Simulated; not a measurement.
# Direct or indirect: Al2Se3 sheet (P-3m1)

```
CELL_PARAMETERS angstrom
3.69523 0.00100 0.00000
1.84675 3.20072 0.00000
0.00000 0.00000 21.02000
ATOMIC_POSITIONS crystal
Se 0.66603 0.66650 0.64320
Se 0.99919 0.99980 0.35680
Se 0.33261 0.33315 0.50000
Al 0.99936 0.99984 0.58466
Al 0.66585 0.66646 0.41534
```

Method: PBE, independent particles, without spin-orbit coupling, line width 0.05 eV (Gaussian). The band structure gives a fundamental gap of 0.76 eV. The spectrum of vertical transitions near the edge:

```json
{"E (eV)": "0.30", "absorbance (%), E ∥ xy": "0.00"}
{"E (eV)": "0.42", "absorbance (%), E ∥ xy": "0.00"}
{"E (eV)": "0.54", "absorbance (%), E ∥ xy": "0.00"}
{"E (eV)": "0.66", "absorbance (%), E ∥ xy": "0.00"}
{"E (eV)": "0.78", "absorbance (%), E ∥ xy": "0.00"}
{"E (eV)": "0.90", "absorbance (%), E ∥ xy": "0.00"}
{"E (eV)": "1.02", "absorbance (%), E ∥ xy": "0.00"}
{"E (eV)": "1.14", "absorbance (%), E ∥ xy": "0.00"}
{"E (eV)": "1.26", "absorbance (%), E ∥ xy": "0.37"}
{"E (eV)": "1.38", "absorbance (%), E ∥ xy": "1.98"}
{"E (eV)": "1.50", "absorbance (%), E ∥ xy": "1.55"}
{"E (eV)": "1.62", "absorbance (%), E ∥ xy": "1.22"}
{"E (eV)": "1.74", "absorbance (%), E ∥ xy": "1.06"}
{"E (eV)": "1.86", "absorbance (%), E ∥ xy": "1.01"}
{"E (eV)": "1.98", "absorbance (%), E ∥ xy": "1.01"}
{"E (eV)": "2.10", "absorbance (%), E ∥ xy": "1.03"}
{"E (eV)": "2.22", "absorbance (%), E ∥ xy": "1.09"}
{"E (eV)": "2.34", "absorbance (%), E ∥ xy": "1.29"}
{"E (eV)": "2.46", "absorbance (%), E ∥ xy": "1.52"}
{"E (eV)": "2.58", "absorbance (%), E ∥ xy": "2.22"}
```

**Question.** Is the gap direct or indirect, and about where do vertical transitions set in?

**Answer.** Indirect, by the band path, whose least direct gap is 1.30 eV. The curves fit this: they stay near zero above 0.76 eV and rise only from about 1.3 eV, though a forbidden direct transition would look alike. Lines are broadened by 0.05 eV, which spreads the edge, and phonons, which would give weak absorption from the fundamental gap up, are left out.

Cells made by substitution are models, which may or may not match a known phase.

Wall times of the underlying runs (PBE, Al2Se3, 5 atoms, k-mesh 8×8×1, cutoff 420 eV), all on 4 threads of AMD EPYC 9R14 (Zen 4), shared host:

| run | dense mesh | wall time |
| --- | --- | --- |
| cell relaxation | – | 18 s |
| SCF and bands | – | 4.3 s |
| SCF and optical response | 12×12×1 | 62 s |

[Logs are printed without paths, hosts, clocks, repeated set-up lines and the standing remarks that a program may print on its own settings, such as how far it seeks lower states.]
